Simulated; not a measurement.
# Pulling apart: 4,4'-bipyridine, between Au (111) faces with adatoms, part 4 of 6

When does the contact break, and what does it conduct before?

The experiment to be reproduced. Break junctions of 4,4'-bipyridine on gold show two conductance states, at 1.6 × 10⁻⁴ and 6 × 10⁻⁴ G0 (Quek et al., Nat. Nanotechnol. (2009), arXiv:0901.1139).

DFT PBE, plane waves, PAW; relaxation of a junction, electrodes held but for their tips (the session's first sound run).

So far, conductance of the junction (G₀): step 3 (the open system, displacement -1.2 Å) 0.0370; step 5 (displacement -0.6 Å) 0.0414; step 7 (displacement 0 Å) 0.0209.

### Step 8. Relaxing the junction, displacement 0.5 Å

This step: DFT PBE, plane waves, PAW; relaxation of a junction, electrodes held but for their tips.

The electrodes are moved to a displacement of 0.5 Å, starting from the last relaxed geometry, with the added length put in thirds behind each tip atom and into one gap between the tips; the free atoms then relax.

The cell differs from the one that the last finished run ended in (c 25.612 → 26.112 Å).

File input.yaml:

```yaml
crystal:
  lattice:
    - [8.8246926292, 0.0, 0.0]
    - [4.4123463146, 7.6424079975, 0.0]
    - [0.0, 0.0, 26.112271734]
  atoms:
    - { symbol: Au, position: [0.833333333, 0.833333333, 0.0] }
    - { symbol: Au, position: [0.833333333, 0.166666667, 0.0] }
    - { symbol: Au, position: [0.833333333, 0.5, 0.0] }
    - { symbol: Au, position: [0.166666667, 0.833333333, 0.0] }
    - { symbol: Au, position: [0.166666667, 0.166666667, 0.0] }
    - { symbol: Au, position: [0.166666667, 0.5, 0.0] }
    - { symbol: Au, position: [0.5, 0.833333333, 0.0] }
    - { symbol: Au, position: [0.5, 0.166666667, 0.0] }
    - { symbol: Au, position: [0.5, 0.5, 0.0] }
    - { symbol: Au, position: [0.944444444, 0.944444444, 0.091978866] }
    - { symbol: Au, position: [0.944444444, 0.277777778, 0.091978866] }
    - { symbol: Au, position: [0.944444444, 0.611111111, 0.091978866] }
    - { symbol: Au, position: [0.277777778, 0.944444444, 0.091978866] }
    - { symbol: Au, position: [0.277777778, 0.277777778, 0.091978866] }
    - { symbol: Au, position: [0.277777778, 0.611111111, 0.091978866] }
    - { symbol: Au, position: [0.611111111, 0.944444444, 0.091978866] }
    - { symbol: Au, position: [0.611111111, 0.277777778, 0.091978866] }
    - { symbol: Au, position: [0.611111111, 0.611111111, 0.091978866] }
    - { symbol: Au, position: [0.055555556, 0.055555556, 0.18395773] }
    - { symbol: Au, position: [0.055555556, 0.388888889, 0.18395773] }
    - { symbol: Au, position: [0.055555556, 0.722222222, 0.18395773] }
    - { symbol: Au, position: [0.388888889, 0.055555556, 0.18395773] }
    - { symbol: Au, position: [0.388888889, 0.388888889, 0.18395773] }
    - { symbol: Au, position: [0.388888889, 0.722222222, 0.18395773] }
    - { symbol: Au, position: [0.722222222, 0.055555556, 0.18395773] }
    - { symbol: Au, position: [0.722222222, 0.388888889, 0.18395773] }
    - { symbol: Au, position: [0.722222222, 0.722222222, 0.18395773] }
    - { symbol: Au, position: [0.497413341, 0.500347346, 0.274963039] }
    - { symbol: "N", position: [0.498985843, 0.500261923, 0.359373891] }
    - { symbol: C, position: [0.348840333, 0.586977341, 0.386630849] }
    - { symbol: C, position: [0.344112328, 0.589441004, 0.439726462] }
    - { symbol: C, position: [0.49983565, 0.499781905, 0.468613009] }
    - { symbol: C, position: [0.655097185, 0.410327868, 0.439509083] }
    - { symbol: C, position: [0.64955448, 0.413336453, 0.386411862] }
    - { symbol: C, position: [0.500249506, 0.499584189, 0.524925246] }
    - { symbol: C, position: [0.650651917, 0.461048675, 0.553847364] }
    - { symbol: C, position: [0.645977396, 0.462469531, 0.606934122] }
    - { symbol: "N", position: [0.500903384, 0.499301751, 0.634189703] }
    - { symbol: C, position: [0.355521204, 0.536280113, 0.607107758] }
    - { symbol: C, position: [0.35025697, 0.537838178, 0.55402046] }
    - { symbol: H, position: [0.228961135, 0.657187939, 0.364280986] }
    - { symbol: H, position: [0.217539659, 0.665136518, 0.458449907] }
    - { symbol: H, position: [0.781927003, 0.33431482, 0.458059661] }
    - { symbol: H, position: [0.769093061, 0.343607539, 0.363886471] }
    - { symbol: H, position: [0.772419353, 0.432694857, 0.5351397] }
    - { symbol: H, position: [0.761420685, 0.434207574, 0.629332885] }
    - { symbol: H, position: [0.240253432, 0.564810943, 0.629645074] }
    - { symbol: H, position: [0.228365383, 0.566010595, 0.535451804] }
    - { symbol: Au, position: [0.502315433, 0.497133295, 0.725064802] }
    - { symbol: Au, position: [0.277777778, 0.277777778, 0.81604227] }
    - { symbol: Au, position: [0.277777778, 0.611111111, 0.81604227] }
    - { symbol: Au, position: [0.277777778, 0.944444444, 0.81604227] }
    - { symbol: Au, position: [0.611111111, 0.277777778, 0.81604227] }
    - { symbol: Au, position: [0.611111111, 0.611111111, 0.81604227] }
    - { symbol: Au, position: [0.611111111, 0.944444444, 0.81604227] }
    - { symbol: Au, position: [0.944444444, 0.277777778, 0.81604227] }
    - { symbol: Au, position: [0.944444444, 0.611111111, 0.81604227] }
    - { symbol: Au, position: [0.944444444, 0.944444444, 0.81604227] }
    - { symbol: Au, position: [0.388888889, 0.388888889, 0.908021134] }
    - { symbol: Au, position: [0.388888889, 0.722222222, 0.908021134] }
    - { symbol: Au, position: [0.388888889, 0.055555556, 0.908021134] }
    - { symbol: Au, position: [0.722222222, 0.388888889, 0.908021134] }
    - { symbol: Au, position: [0.722222222, 0.722222222, 0.908021134] }
    - { symbol: Au, position: [0.722222222, 0.055555556, 0.908021134] }
    - { symbol: Au, position: [0.055555556, 0.388888889, 0.908021134] }
    - { symbol: Au, position: [0.055555556, 0.722222222, 0.908021134] }
    - { symbol: Au, position: [0.055555556, 0.055555556, 0.908021134] }
kpoints:
  mp_grid: { grid: [2, 2, 1] }
scf:
  occupations: { method: fermi_dirac, width: 0.1 }
hamiltonian:
  xc: pbe
relax:
  constraints:
    - { sites: [0, 1, 2, 3, 4, 5, 6, 7, 8, 9, 10, 11, 12, 13, 14, 15, 16, 17, 18, 19, 20, 21, 22, 23, 24, 25, 26, 49, 50, 51, 52, 53, 54, 55, 56, 57, 58, 59, 60, 61, 62, 63, 64, 65, 66] }
  f_tol: 0.05
  max_steps: 45
```

On the command line:

```bash
> dft run input.yaml --threads 16 --pin off --max-ram 61440MiB --backend cuda --events-out ev --progress --plain --runs-dir out --max-vram 78GiB
```

Numbers of over 12 decimals in the logs are rounded to 6 here.

Log:

```text
[...]
Crystal: 67 atoms, lattice volume = 1761.061 Å³
Basis set: ecut = 420 eV, 34485 PW (Γ), exchange–correlation on 120×120×360 points (8 copies of the dense FFT grid, shifted against one another)
Bands: 571, of which v1, the nominal top of the filled ones, is band 476 counted from 1 (475 counted from 0)
Symmetry: 1 space group operations
[...]
k-points: 4
[...]
- { symbol: H, position: [0.768682, 0.343878, 0.365256] }
    - { symbol: H, position: [0.772502, 0.430380, 0.537865] }
    - { symbol: H, position: [0.761655, 0.431430, 0.631856] }
    - { symbol: H, position: [0.239445, 0.567304, 0.632121] }
    - { symbol: H, position: [0.227482, 0.568911, 0.538149] }
[...]
- { symbol: Au, position: [0.722222222, 0.055556, 0.908021134] }
    - { symbol: Au, position: [0.055556, 0.388889, 0.908021134] }
    - { symbol: Au, position: [0.055556, 0.722222222, 0.908021134] }
    - { symbol: Au, position: [0.055555556, 0.055556, 0.908021134] }
[key lines of the parts left out:]
SCF converged after 9 iterations
```

Run time: 6.8 s. Hardware: 1 × NVIDIA GB200 with 16 threads of Arm Neoverse V2, shared host; peak memory 1.7 GiB.

The steps of the relaxation:

| step | energy less that of the first step (eV) | largest force component (eV/Å) |
| --- | --- | --- |
| 1 | 0.0000 | 0.7551 |
| 2 | -0.0809 | 0.2208 |
| 3 | -0.0867 | 0.1633 |
| 4 | 0.2324 | 3.2874 |
| 5 | -0.0900 | 0.0334 |

Relaxation step 4 was tried and not accepted.

The atoms that moved most (Å):

| atom | dx | dy | dz | length |
| --- | --- | --- | --- | --- |
| Au28 | 0.005 | 0.002 | -0.117 | 0.117 |
| Au49 | -0.003 | 0.008 | 0.110 | 0.111 |
| N38 | -0.003 | 0.000 | 0.082 | 0.082 |
| C37 | -0.013 | -0.008 | 0.074 | 0.075 |
| H48 | 0.005 | 0.022 | 0.070 | 0.074 |
| C39 | 0.007 | 0.009 | 0.073 | 0.074 |
| H45 | -0.009 | -0.018 | 0.071 | 0.074 |
| H46 | -0.010 | -0.021 | 0.066 | 0.070 |

The largest force component on a free atom ends at 0.033 eV/Å, under the limit of 0.05. 

### Step 9. Transmission, displacement 0.5 Å

This step: DFT PBE, plane waves, PAW; transmission of a junction between electrodes.

The transmission is computed for this geometry in the same way.

Edit input.yaml of step 8 so:

```diff
@@ -33,24 +33,24 @@
     - { symbol: Au, position: [0.722222222, 0.722222222, 0.18395773] }
-    - { symbol: Au, position: [0.497413341, 0.500347346, 0.274963039] }
-    - { symbol: "N", position: [0.498985843, 0.500261923, 0.359373891] }
-    - { symbol: C, position: [0.348840333, 0.586977341, 0.386630849] }
-    - { symbol: C, position: [0.344112328, 0.589441004, 0.439726462] }
-    - { symbol: C, position: [0.49983565, 0.499781905, 0.468613009] }
-    - { symbol: C, position: [0.655097185, 0.410327868, 0.439509083] }
-    - { symbol: C, position: [0.64955448, 0.413336453, 0.386411862] }
-    - { symbol: C, position: [0.500249506, 0.499584189, 0.524925246] }
-    - { symbol: C, position: [0.650651917, 0.461048675, 0.553847364] }
-    - { symbol: C, position: [0.645977396, 0.462469531, 0.606934122] }
-    - { symbol: "N", position: [0.500903384, 0.499301751, 0.634189703] }
-    - { symbol: C, position: [0.355521204, 0.536280113, 0.607107758] }
-    - { symbol: C, position: [0.35025697, 0.537838178, 0.55402046] }
-    - { symbol: H, position: [0.228961135, 0.657187939, 0.364280986] }
-    - { symbol: H, position: [0.217539659, 0.665136518, 0.458449907] }
-    - { symbol: H, position: [0.781927003, 0.33431482, 0.458059661] }
-    - { symbol: H, position: [0.769093061, 0.343607539, 0.363886471] }
-    - { symbol: H, position: [0.772419353, 0.432694857, 0.5351397] }
-    - { symbol: H, position: [0.761420685, 0.434207574, 0.629332885] }
-    - { symbol: H, position: [0.240253432, 0.564810943, 0.629645074] }
-    - { symbol: H, position: [0.228365383, 0.566010595, 0.535451804] }
-    - { symbol: Au, position: [0.502315433, 0.497133295, 0.725064802] }
+    - { symbol: Au, position: [0.4978380314, 0.5005609284, 0.2704794659] }
+    - { symbol: "N", position: [0.4988006437, 0.500385084, 0.3601680865] }
+    - { symbol: C, position: [0.3494194042, 0.5866064993, 0.3877184585] }
+    - { symbol: C, position: [0.3444676342, 0.5892767228, 0.4410431364] }
+    - { symbol: C, position: [0.4995618105, 0.4999012995, 0.470278209] }
+    - { symbol: C, position: [0.6542490327, 0.4107898177, 0.4408564068] }
+    - { symbol: C, position: [0.6485579758, 0.4139292707, 0.3875355543] }
+    - { symbol: C, position: [0.4999307093, 0.4996721827, 0.5271496095] }
+    - { symbol: C, position: [0.6500681118, 0.4599921938, 0.5564059449] }
+    - { symbol: C, position: [0.6450728303, 0.4613944529, 0.6097577001] }
+    - { symbol: "N", position: [0.5005852342, 0.4993403598, 0.6373360413] }
+    - { symbol: C, position: [0.3557768555, 0.5374403945, 0.6099065606] }
+    - { symbol: C, position: [0.350150731, 0.5391601633, 0.5565601671] }
+    - { symbol: H, position: [0.2289749781, 0.656849365, 0.3655902695] }
+    - { symbol: H, position: [0.217493621, 0.6650797904, 0.4595712338] }
+    - { symbol: H, position: [0.7814787226, 0.3348372909, 0.4592312983] }
+    - { symbol: H, position: [0.7686818786, 0.3438784485, 0.3652557215] }
+    - { symbol: H, position: [0.7725016833, 0.4303795229, 0.5378647165] }
+    - { symbol: H, position: [0.7616551747, 0.4314304809, 0.6318555829] }
+    - { symbol: H, position: [0.2394450249, 0.567303693, 0.6321205569] }
+    - { symbol: H, position: [0.2274820932, 0.5689113766, 0.5381487371] }
+    - { symbol: Au, position: [0.5014542569, 0.4982391053, 0.7292890339] }
     - { symbol: Au, position: [0.277777778, 0.277777778, 0.81604227] }
@@ -74,3 +74,3 @@
 kpoints:
-  mp_grid: { grid: [2, 2, 1] }
+  mp_grid: { grid: [4, 4, 1] }
 scf:
@@ -79,6 +79,10 @@
   xc: pbe
-relax:
-  constraints:
-    - { sites: [0, 1, 2, 3, 4, 5, 6, 7, 8, 9, 10, 11, 12, 13, 14, 15, 16, 17, 18, 19, 20, 21, 22, 23, 24, 25, 26, 49, 50, 51, 52, 53, 54, 55, 56, 57, 58, 59, 60, 61, 62, 63, 64, 65, 66] }
-  f_tol: 0.05
-  max_steps: 45
+output:
+  transmission:
+    leads: [[58, 8]]
+    e_range: [-0.42, 0.42]
+    de: 0.035
+    kmesh: [4, 4]
+  write_potential: true
+  write_density: true
+  volumetric_format: npy
```

Log:

```text
[...]
Crystal: 67 atoms, lattice volume = 1761.061 Å³
Basis set: ecut = 420 eV, 34485 PW (Γ)
Bands: 571, of which v1, the nominal top of the filled ones, is band 476 counted from 1 (475 counted from 0)
Symmetry: 1 space group operations
[...]
k-points: 10 of 16 (time reversal used)
[...]
transmission: 334 of 370 steps passed
[...]
SCF converged after 12 iterations
[...]
--- Transmission ---
  basis      : 595 plane waves across, 37 finite elements along
  points     : 10, standing for a mesh of 4 x 4
  on the GPU : 10 of these points
[...]
filled         : 47.8 meV under the level at which it is neutral
    channels       : 7.687500e0 a spin
[...]
junction   : crystal 0 to crystal 0, 0.50 to 24.21 Å
    transmission   : 4.000700e-3 a spin
[...]
resistance     : 1.6280e0 Ω µm² beyond half of each lead's own
```

Elapsed: 2.9 min, on 1 × NVIDIA GB200 with 16 threads; peak memory 10 GiB; 24 min of CPU time.

Transmission, one spin against energy, zero at the Fermi level:

| energy (eV) | transmission, one spin |
| --- | --- |
| -0.420 | 5.8e-4 |
| -0.385 | 6.1e-4 |
| -0.350 | 6.7e-4 |
| -0.315 | 7.0e-4 |
| -0.280 | 8.4e-4 |
| -0.245 | 9.7e-4 |
| -0.210 | 0.00113 |
| -0.175 | 0.00142 |
| -0.140 | 0.00154 |
| -0.105 | 0.00194 |
| -0.070 | 0.00260 |
| -0.035 | 0.00312 |
| 0.000 | 0.00400 |
| 0.035 | 0.00527 |
| 0.070 | 0.00881 |
| 0.105 | 0.0155 |
| 0.140 | 0.0313 |
| 0.175 | 0.0960 |
| 0.210 | 0.689 |
| 0.245 | 0.297 |
| 0.280 | 0.0624 |
| 0.315 | 0.0256 |
| 0.350 | 0.0129 |
| 0.385 | 0.00887 |
| 0.420 | 0.00629 |

The conductance is 0.00534 G₀; the transmission at the nearest energy alone would give 0.00400 G₀, so T(E) varies within the thermal window. The conductance is 0.26 times that of the last run that gave one. The lead's Hamiltonian steps by 34.4 meV, which the program calls too much for a lead. The largest term of the program's error estimate is 108 %, from the distance to neutral.

### Step 10. Relaxing the junction, displacement 1 Å

This step: DFT PBE, plane waves, PAW; relaxation of a junction, electrodes held but for their tips.

The electrodes are moved to a displacement of 1.0 Å, starting from the last relaxed geometry, with the added length put in thirds behind each tip atom and into one gap between the tips; the free atoms then relax.

The cell differs from the one that the last finished run ended in (c 26.112 → 26.612 Å).

File input.yaml:

```yaml
crystal:
  lattice:
    - [8.8246926292, 0.0, 0.0]
    - [4.4123463146, 7.6424079975, 0.0]
    - [0.0, 0.0, 26.612271734]
  atoms:
    - { symbol: Au, position: [0.833333333, 0.833333333, 0.0] }
    - { symbol: Au, position: [0.833333333, 0.166666667, 0.0] }
    - { symbol: Au, position: [0.833333333, 0.5, 0.0] }
    - { symbol: Au, position: [0.166666667, 0.833333333, 0.0] }
    - { symbol: Au, position: [0.166666667, 0.166666667, 0.0] }
    - { symbol: Au, position: [0.166666667, 0.5, 0.0] }
    - { symbol: Au, position: [0.5, 0.833333333, 0.0] }
    - { symbol: Au, position: [0.5, 0.166666667, 0.0] }
    - { symbol: Au, position: [0.5, 0.5, 0.0] }
    - { symbol: Au, position: [0.944444444, 0.944444444, 0.090250737] }
    - { symbol: Au, position: [0.944444444, 0.277777778, 0.090250737] }
    - { symbol: Au, position: [0.944444444, 0.611111111, 0.090250737] }
    - { symbol: Au, position: [0.277777778, 0.944444444, 0.090250737] }
    - { symbol: Au, position: [0.277777778, 0.277777778, 0.090250737] }
    - { symbol: Au, position: [0.277777778, 0.611111111, 0.090250737] }
    - { symbol: Au, position: [0.611111111, 0.944444444, 0.090250737] }
    - { symbol: Au, position: [0.611111111, 0.277777778, 0.090250737] }
    - { symbol: Au, position: [0.611111111, 0.611111111, 0.090250737] }
    - { symbol: Au, position: [0.055555556, 0.055555556, 0.180501472] }
    - { symbol: Au, position: [0.055555556, 0.388888889, 0.180501472] }
    - { symbol: Au, position: [0.055555556, 0.722222222, 0.180501472] }
    - { symbol: Au, position: [0.388888889, 0.055555556, 0.180501472] }
    - { symbol: Au, position: [0.388888889, 0.388888889, 0.180501472] }
    - { symbol: Au, position: [0.388888889, 0.722222222, 0.180501472] }
    - { symbol: Au, position: [0.722222222, 0.055555556, 0.180501472] }
    - { symbol: Au, position: [0.722222222, 0.388888889, 0.180501472] }
    - { symbol: Au, position: [0.722222222, 0.722222222, 0.180501472] }
    - { symbol: Au, position: [0.497838031, 0.500560928, 0.271660385] }
    - { symbol: "N", position: [0.498800644, 0.500385084, 0.359663906] }
    - { symbol: C, position: [0.349419404, 0.586606499, 0.386696653] }
    - { symbol: C, position: [0.344467634, 0.589276723, 0.43901945] }
    - { symbol: C, position: [0.499561811, 0.4999013, 0.467705244] }
    - { symbol: C, position: [0.654249033, 0.410789818, 0.438836228] }
    - { symbol: C, position: [0.648557976, 0.413929271, 0.386517185] }
    - { symbol: C, position: [0.499930709, 0.499672183, 0.523508126] }
    - { symbol: C, position: [0.650068112, 0.459992194, 0.552214784] }
    - { symbol: C, position: [0.64507283, 0.461394453, 0.604564149] }
    - { symbol: "N", position: [0.500585234, 0.49934036, 0.63162434] }
    - { symbol: C, position: [0.355776856, 0.537440395, 0.604710213] }
    - { symbol: C, position: [0.350150731, 0.539160163, 0.552366109] }
    - { symbol: H, position: [0.228974978, 0.656849365, 0.364984216] }
    - { symbol: H, position: [0.217493621, 0.66507979, 0.457199435] }
    - { symbol: H, position: [0.781478723, 0.334837291, 0.456865886] }
    - { symbol: H, position: [0.768681879, 0.343878449, 0.364655953] }
    - { symbol: H, position: [0.772501683, 0.430379523, 0.534021914] }
    - { symbol: H, position: [0.761655175, 0.431430481, 0.62624685] }
    - { symbol: H, position: [0.239445025, 0.567303693, 0.626506846] }
    - { symbol: H, position: [0.227482093, 0.568911377, 0.534300599] }
    - { symbol: Au, position: [0.501454257, 0.498239105, 0.728112465] }
    - { symbol: Au, position: [0.277777778, 0.277777778, 0.819498528] }
    - { symbol: Au, position: [0.277777778, 0.611111111, 0.819498528] }
    - { symbol: Au, position: [0.277777778, 0.944444444, 0.819498528] }
    - { symbol: Au, position: [0.611111111, 0.277777778, 0.819498528] }
    - { symbol: Au, position: [0.611111111, 0.611111111, 0.819498528] }
    - { symbol: Au, position: [0.611111111, 0.944444444, 0.819498528] }
    - { symbol: Au, position: [0.944444444, 0.277777778, 0.819498528] }
    - { symbol: Au, position: [0.944444444, 0.611111111, 0.819498528] }
    - { symbol: Au, position: [0.944444444, 0.944444444, 0.819498528] }
    - { symbol: Au, position: [0.388888889, 0.388888889, 0.909749263] }
    - { symbol: Au, position: [0.388888889, 0.722222222, 0.909749263] }
    - { symbol: Au, position: [0.388888889, 0.055555556, 0.909749263] }
    - { symbol: Au, position: [0.722222222, 0.388888889, 0.909749263] }
    - { symbol: Au, position: [0.722222222, 0.722222222, 0.909749263] }
    - { symbol: Au, position: [0.722222222, 0.055555556, 0.909749263] }
    - { symbol: Au, position: [0.055555556, 0.388888889, 0.909749263] }
    - { symbol: Au, position: [0.055555556, 0.722222222, 0.909749263] }
    - { symbol: Au, position: [0.055555556, 0.055555556, 0.909749263] }
kpoints:
  mp_grid: { grid: [2, 2, 1] }
scf:
  occupations: { method: fermi_dirac, width: 0.1 }
hamiltonian:
  xc: pbe
relax:
  constraints:
    - { sites: [0, 1, 2, 3, 4, 5, 6, 7, 8, 9, 10, 11, 12, 13, 14, 15, 16, 17, 18, 19, 20, 21, 22, 23, 24, 25, 26, 49, 50, 51, 52, 53, 54, 55, 56, 57, 58, 59, 60, 61, 62, 63, 64, 65, 66] }
  f_tol: 0.05
  max_steps: 45
```

Log:

```text
[...]
Crystal: 67 atoms, lattice volume = 1794.782 Å³
Basis set: ecut = 420 eV, 35099 PW (Γ), exchange–correlation on 120×120×360 points (8 copies of the dense FFT grid, shifted against one another)
Bands: 571, of which v1, the nominal top of the filled ones, is band 476 counted from 1 (475 counted from 0)
Symmetry: 1 space group operations
[...]
k-points: 4
[...]
- { symbol: H, position: [0.768388, 0.339157, 0.351306] }
    - { symbol: H, position: [0.771400, 0.434027, 0.519129] }
    - { symbol: H, position: [0.759862, 0.434441, 0.611792] }
    - { symbol: H, position: [0.240111, 0.565666, 0.611939] }
    - { symbol: H, position: [0.228040, 0.566060, 0.519284] }
[...]
- { symbol: Au, position: [0.722222, 0.055556, 0.909749263] }
    - { symbol: Au, position: [0.055556, 0.388889, 0.909749263] }
    - { symbol: Au, position: [0.055556, 0.722222222, 0.909749263] }
    - { symbol: Au, position: [0.055556, 0.055556, 0.909749263] }
[key lines of the parts left out:]
SCF converged after 8 iterations
```

Wall time 10 s (1 × NVIDIA GB200 with 16 threads); peak memory 1.7 GiB; 30 s of CPU time.

The largest force component on a free atom ends at 0.042 eV/Å, under the limit of 0.05. 

(Part 4 of 6 ends here.)

[Logs are printed without paths, hosts, clocks, repeated set-up lines and the standing remarks that a program may print on its own settings, such as how far it seeks lower states.]

[Hosts, paths, dates, database ids (printed as entryN), source tags and the programs' standing remarks are cut or masked in the printed files.]
